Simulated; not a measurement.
# Bands by layer and vacuum level of monolayer HfNCl, part 2 of 3

How far below the vacuum do the levels of monolayer HfNCl lie, and where along the normal do they sit? Spin–orbit coupling is left out of the bands unless a step names it.

DFT, PBEsol, plane-wave PAW, default files, scalar-relativistic.

So far, gap on the k-mesh (eV): step 2 (relaxation) 2.34.

### Step 3. Layer-resolved bands, DOS and potential (continued)

The intensity has structure finer than the step of the table below, so its rows give means over 0.5 eV, whole bins alone (the curve runs from -16.9 to 1.41 eV). Peaks (eV: height): Cl K-beta -3.19: 99.9; Cl K-beta, E along x -2.59: 105; Cl K-beta, E along y -2.59: 105; Cl K-beta, E along z -3.69: 104, -1.89: 103; Cl L2,3 -14.39: 99.6.

Shapes are the site's partial DOS without matrix elements, which overweights lines from ligand s bands. Table of intensity by emission energy less the core level's binding energy, zero at the valence-band maximum; means over each step; 7 of 10 lines; values in % of the unpolarised maximum:

```
emission energy less the core level's binding energy (eV)  Cl K-beta  Cl K-beta, E along x  Cl K-beta, E along y  Cl K-beta, E along z  Cl L2,3  Hf L-beta5     N K
                                                    -16.5      0.284                 0.272                 0.272                 0.307     2.38        13.7  0.0748
                                                    -16.0      0.324                 0.304                 0.304                 0.365     4.31        15.9  0.0918
                                                    -15.5      0.397                 0.357                 0.357                 0.478     10.5        18.5   0.134
                                                    -15.0      0.535                 0.452                 0.452                 0.699     36.1        21.3   0.283
                                                    -14.5      0.666                 0.540                 0.540                 0.917     86.5        24.3   0.486
                                                    -14.0      0.624                 0.521                 0.521                 0.830     52.4        27.1   0.359
                                                    -13.5      0.582                 0.517                 0.517                 0.710     15.6        29.6   0.424
                                                    -13.0      0.630                 0.588                 0.588                 0.713     8.74        31.3   0.664
                                                    -12.5      0.680                 0.667                 0.667                 0.707     4.27        31.9   0.545
                                                    -12.0      0.691                 0.685                 0.685                 0.704     2.09        31.4   0.343
                                                    -11.5      0.753                 0.745                 0.745                 0.769     1.33        30.3   0.480
                                                    -11.0      0.917                 0.906                 0.906                 0.939     1.11        28.9    1.72
                                                    -10.5       1.06                  1.04                  1.04                  1.10     1.05        27.8    2.17
                                                    -10.0       1.08                  1.06                  1.06                  1.12    0.623        27.1   0.645
                                                     -9.5       1.18                  1.17                  1.17                  1.21    0.449        27.1   0.381
                                                     -9.0       1.37                  1.35                  1.35                  1.39    0.361        28.0   0.362
                                                     -8.5       1.63                  1.62                  1.62                  1.66    0.301        29.7   0.401
                                                     -8.0       2.01                  1.99                  1.99                  2.04    0.257        32.5   0.480
                                                     -7.5       2.55                  2.53                  2.53                  2.59    0.225        36.6   0.612
                                                     -7.0       3.37                  3.35                  3.35                  3.42    0.202        42.0   0.836
                                                     -6.5       4.78                  4.78                  4.78                  4.79    0.189        49.1    1.28
                                                     -6.0       7.65                  7.78                  7.78                  7.40    0.197        57.8    2.68
                                                     -5.5       14.3                  14.7                  14.7                  13.5    0.349        67.8    11.2
                                                     -5.0       26.2                  25.1                  25.1                  28.3     1.06        78.3    25.6
                                                     -4.5       47.6                  43.3                  43.3                  56.2     1.49        88.0    36.4
                                                     -4.0       83.9                  79.5                  79.5                  92.7     1.93        95.5    67.8
                                                     -3.5       98.0                  96.4                  96.4                   101     1.70        99.4    73.0
                                                     -3.0       97.8                   103                   103                  86.7     1.37        99.3    54.1
                                                     -2.5       95.4                   105                   105                  77.0    0.501        95.7    37.5
                                                     -2.0       98.3                  97.9                  97.9                  99.2    0.399        89.5    64.2
                                                     -1.5       83.0                  80.4                  80.4                  88.1    0.222        81.7    83.6
                                                     -1.0       46.6                  47.6                  47.6                  44.6    0.100        72.8    62.6
                                                     -0.5       26.9                  27.4                  27.4                  25.8    0.162        63.4    84.9
                                                      0.0       15.4                  15.1                  15.1                  16.2    0.243        54.1    36.8
                                                      0.5       7.55                  7.41                  7.41                  7.84   0.0663        45.6    3.83
                                                      1.0       4.58                  4.56                  4.56                  4.61   0.0502        38.1    1.50
```

Window up to 5.7 eV. Shell moments, by row:

```
element  shell  occupied states an atom  centre of occupied part (eV)  rms width of occupied part (eV)  centre up to the window's top (eV)  rms width up to the window's top (eV)
     Cl     3s                    1.865                        -13.99                            2.034                              -13.53                                  3.533
     Cl     3p                    5.355                        -2.788                            1.241                              -2.404                                  2.068
     Hf     6s                   0.4995                        -8.875                            5.146                               -5.48                                  7.401
     Hf    6p*                   0.2477                        -5.571                            4.784                              0.2878                                  6.126
     Hf     5d                    2.509                        -4.941                            4.071                              0.6846                                  5.355
     Hf     4f                    13.99                        -10.69                           0.4592                              -10.69                                  0.493
      N     2s                    1.415                        -12.19                            2.063                              -11.44                                  4.056
      N     2p                    4.108                        -2.452                             1.78                              -1.874                                  2.561
```

Recipe: projected DOS times atomic cross section and asymmetry factor (linear light, 30° from the polarisation), occupied states only, Fermi edge at 300 K, a Lorentzian width of 0.2 eV growing by 0.03 eV per eV of binding energy, and a resolution of 0.6 eV. Each atom is damped by exp[−depth/(λ cos θ)], θ = 0° from the normal, λ from the universal curve. Curves are cut 10 eV under the photon energy, above any shell that the free atom's threshold puts out of reach, or at the lower edge of the window: 9.6 eV at 21.2 eV, 16.9 eV at 40.8 eV, 16.9 eV at 1486.7 eV, 16.9 eV at 5414.7 eV and 16.9 eV at 9251.7 eV. A star in tables and legends marks shells that hold the states left over by the projection (0.3 % of the filled ones), a stand-in for orbitals that the files don't project on. Matrix elements of the solid and inelastic losses aren't modelled, nor non-dipole terms, which matter above 3 keV.

Share of each shell in the spectrum's area (%), by photon energy:

| shell | 21.2 eV | 40.8 eV | 1486.7 eV | 5414.7 eV | 9251.7 eV |
| --- | --- | --- | --- | --- | --- |
| Cl 3s | 0.0 | 4.7 | 2.8 | 13.1 | 23.8 |
| Cl 3p | 49.1 | 3.4 | 1.9 | 2.2 | 2.2 |
| Hf 6s | 0.0 | 0.0 | 0.1 | 1.3 | 3.5 |
| Hf 5d | 18.0 | 21.7 | 2.5 | 10.0 | 13.6 |
| Hf 4f | 0.0 | 11.1 | 91.6 | 70.8 | 52.9 |
| N 2s | 0.0 | 8.1 | 1.0 | 2.4 | 3.4 |
| N 2p | 32.7 | 50.9 | 0.1 | 0.0 | 0.0 |

Regions along c: top from 12.2 to 17.7 Å, middle from 9.1 to 12.1 Å. The top region's edge passes close to a layer, so the weights are only a guide.

States with weight above 0.08 nearest the zero at K of the zone, within the window kept, -5.5 to 6.3 eV (levels that the program groups as degenerate share a row):

```
E (eV)  weight, total  weight, top  weight, middle
 -4.53           2.00         0.63            0.72
 -3.79           1.00         0.06            0.87
 -3.63           2.00         0.90            0.19
 -3.08           1.00         0.45            0.11
 -3.04           1.00         0.43            0.13
 -2.19           2.00         0.39            1.20
 -1.29           2.00         0.35            1.28
 -0.09           1.00         0.04            0.91
  2.34           1.00         0.11            0.77
  3.60           1.00         0.15            0.68
```

States with weight above 0.08 nearest the zero at Γ of the zone, within the window kept, -5.5 to 6.3 eV (levels that the program groups as degenerate share a row):

```
E (eV)  weight, total  weight, top  weight, middle
 -4.05           1.00         0.26            0.48
 -3.98           2.00         0.24            1.49
 -3.48           1.00         0.41            0.18
 -3.36           2.00         0.29            1.40
 -2.23           1.00         0.32            0.36
 -1.31           2.00         0.80            0.40
 -1.24           2.00         0.85            0.30
  0.00           1.00         0.18            0.62
  3.46           2.00         0.45            1.08
  3.88           1.00         0.19            0.62
```

States with weight above 0.08 nearest the zero at M of the zone, within the window kept, -5.5 to 6.3 eV (levels that the program groups as degenerate share a row):

```
E (eV)  weight, total  weight, top  weight, middle
 -3.63           1.00         0.33            0.34
 -3.03           1.00         0.15            0.70
 -2.66           1.00         0.40            0.20
 -2.64           1.00         0.17            0.65
 -2.37           1.00         0.48            0.03
 -2.18           1.00         0.38            0.23
 -1.29           1.00         0.18            0.63
 -0.61           1.00         0.04            0.92
 -0.51           1.00         0.15            0.70
  3.54           1.00         0.12            0.76
```

The largest force component on a free atom is 0.066 eV/Å. The relaxation held a dispersion term that this run leaves out, so the two needn't agree; the term doesn't enter the levels.

### Step 4. Field of 0.05 V/Å

A field of 0.05 V/Å is put across the sheet, as a gate would, with the atoms held; the dipole correction keeps the images out.

input.yaml

```yaml
crystal:
  lattice:
    - [3.5645868965, -3.0e-10, 0.0]
    - [-1.782293448, 3.0870228065, 0.0]
    - [0.0, 0.0, 21.2052067751]
  atoms:
    - { symbol: Cl, position: [0.3333333333, 0.6666666667, 0.6446579542] }
    - { symbol: Hf, position: [0.6666666667, 0.3333333333, 0.5607575881] }
    - { symbol: "N", position: [0.0, 0.0, 0.5401408219] }
    - { symbol: "N", position: [0.6666666667, 0.3333333333, 0.4598591781] }
    - { symbol: Hf, position: [0.0, 0.0, 0.4392424119] }
    - { symbol: Cl, position: [0.3333333333, 0.6666666667, 0.3553420458] }
kpoints:
  mp_grid: { grid: [12, 12, 1] }
  band_path:
    path:
      - [0.3333333333333, 0.3333333333333, 0.0]
      - [0.0, 0.0, 0.0]
      - [0.5, 0.0, 0.0]
      - [0.3333333333333, 0.3333333333333, 0.0]
    npoints: 16
scf:
  occupations: { method: fermi_dirac, width: 0.02 }
  n_extra_bands: 8
hamiltonian:
  xc: pbesol
  pseudopotentials: { kind: paw }
output:
  forces: true
  write_potential: true
  volumetric_format: []
  fatbands: true
efield:
  axis: 3
  dipole_correction: true
  amplitude: 0.05
```

Run with:

```bash
$ dft run input.yaml --threads 4 --pin off --max-ram 11264MiB --backend cpu --events-out ev --progress --plain --runs-dir out
```

Run time: 16 s. Hardware: 4 threads of Arm Neoverse V2, shared host; peak memory 0.68 GiB; 64 s of CPU time.

Numbers from this step:

| Property | Result |
| --- | --- |
| free energy | -34086.1102 eV |
| symmetry operations | 6 |
| gap on the path | 2.332 eV |
| least direct gap on the path | 2.428 eV |
| valence top on path | 0.0044 eV |
| dipole of the cell along the normal | 0.021 e*A |

The electronic bands at the labelled points (eV, zero at the valence-band maximum; v1 is the highest filled band, c1 the lowest empty one):

| point | v4 | v3 | v2 | v1 | c1 | c2 | c3 |
| --- | --- | --- | --- | --- | --- | --- | --- |
| K | -2.19 | -1.29 | -1.28 | -0.09 | 2.34 | 3.60 | 5.44 |
| halfway | -1.71 | -1.46 | -1.38 | -0.41 | 3.67 | 4.23 | 4.78 |
| Γ | -1.31 | -1.24 | -1.24 | 0.00 | 3.46 | 3.46 | 3.88 |
| halfway | -1.88 | -1.56 | -1.28 | -0.34 | 3.85 | 3.86 | 4.56 |
| M | -2.18 | -1.29 | -0.61 | -0.51 | 3.54 | 4.32 | 4.65 |
| halfway | -1.89 | -1.58 | -0.74 | -0.31 | 2.77 | 4.06 | 5.12 |
| K | -2.19 | -1.29 | -1.28 | -0.09 | 2.34 | 3.60 | 5.44 |

The two runs compared:

| quantity | this run | base run | difference |
| --- | --- | --- | --- |
| gap on the k-mesh (eV) | 2.3362 | 2.3363 | -8.5e-5 |

The path shows an indirect gap of 2.33 eV (valence top between K and Γ, conduction bottom at K). The least direct gap is 2.43 eV.

### Step 5. Field of 0.1 V/Å

A field of 0.1 V/Å is put across the sheet, as a gate would, with the atoms held; the dipole correction keeps the images out.

input.yaml, as its differences from that of step 4:

```diff
@@ -35,2 +35,2 @@
   dipole_correction: true
-  amplitude: 0.05
+  amplitude: 0.1
```

Wall time 17 s (4 threads); peak memory 0.68 GiB.

Numbers from this step:

| Property | Result |
| --- | --- |
| free energy | -34086.1118 eV |
| Fermi energy | 2.015 eV |
| dipole of the cell along the normal | 0.042 e*A |

The electronic bands at the labelled points (eV, zero at the valence-band maximum; v1 is the highest filled band, c1 the lowest empty one):

```csv
point,v4,v3,v2,v1,c1,c2,c3
K,-2.18,-1.30,-1.28,-0.09,2.34,3.60,5.43
halfway,-1.71,-1.46,-1.38,-0.41,3.67,4.23,4.78
Γ,-1.32,-1.23,-1.23,0.00,3.46,3.46,3.88
halfway,-1.88,-1.56,-1.28,-0.34,3.85,3.86,4.56
M,-2.17,-1.29,-0.61,-0.51,3.54,4.32,4.65
halfway,-1.89,-1.58,-0.74,-0.31,2.77,4.06,5.12
K,-2.18,-1.30,-1.28,-0.09,2.34,3.60,5.43
```

Side by side:

| quantity | this run | base run | difference |
| --- | --- | --- | --- |
| gap on the k-mesh (eV) | 2.3359 | 2.3363 | -3.1e-4 |

The value for the gap on the k-mesh stays at 2.34 eV, as in step 4 (changed since: field along the normal (V/Å) 0.1).

### Step 6. Field of 0.2 V/Å

A field of 0.2 V/Å is put across the sheet, as a gate would, with the atoms held; the dipole correction keeps the images out.

input.yaml, as its differences from that of step 5:

```diff
@@ -35,2 +35,2 @@
   dipole_correction: true
-  amplitude: 0.1
+  amplitude: 0.2
```

The job ended after 17 s (4 threads; peak memory 0.68 GiB; 66 s of CPU time).

Numbers from this step:

```
free energy                         : -34086.1181 eV
gap on the k-mesh                   : 2.335 eV
gap on the path                     : 2.330 eV
valence top on path                 : 0.0045 eV
dipole of the cell along the normal : 0.085 e*A
```

[end of part 2 of 3]

[Logs are printed without paths, hosts, clocks, repeated set-up lines and the standing remarks that a program may print on its own settings, such as how far it seeks lower states.]

[Hosts, paths, dates, database ids (printed as entryN), source tags and the programs' standing remarks are cut or masked in the printed files.]

[Maps of the electrostatic potential energy from the program leave out the sawtooth potential of an applied field or a dipole correction, so their vacuum need not be flat; work functions include it.]
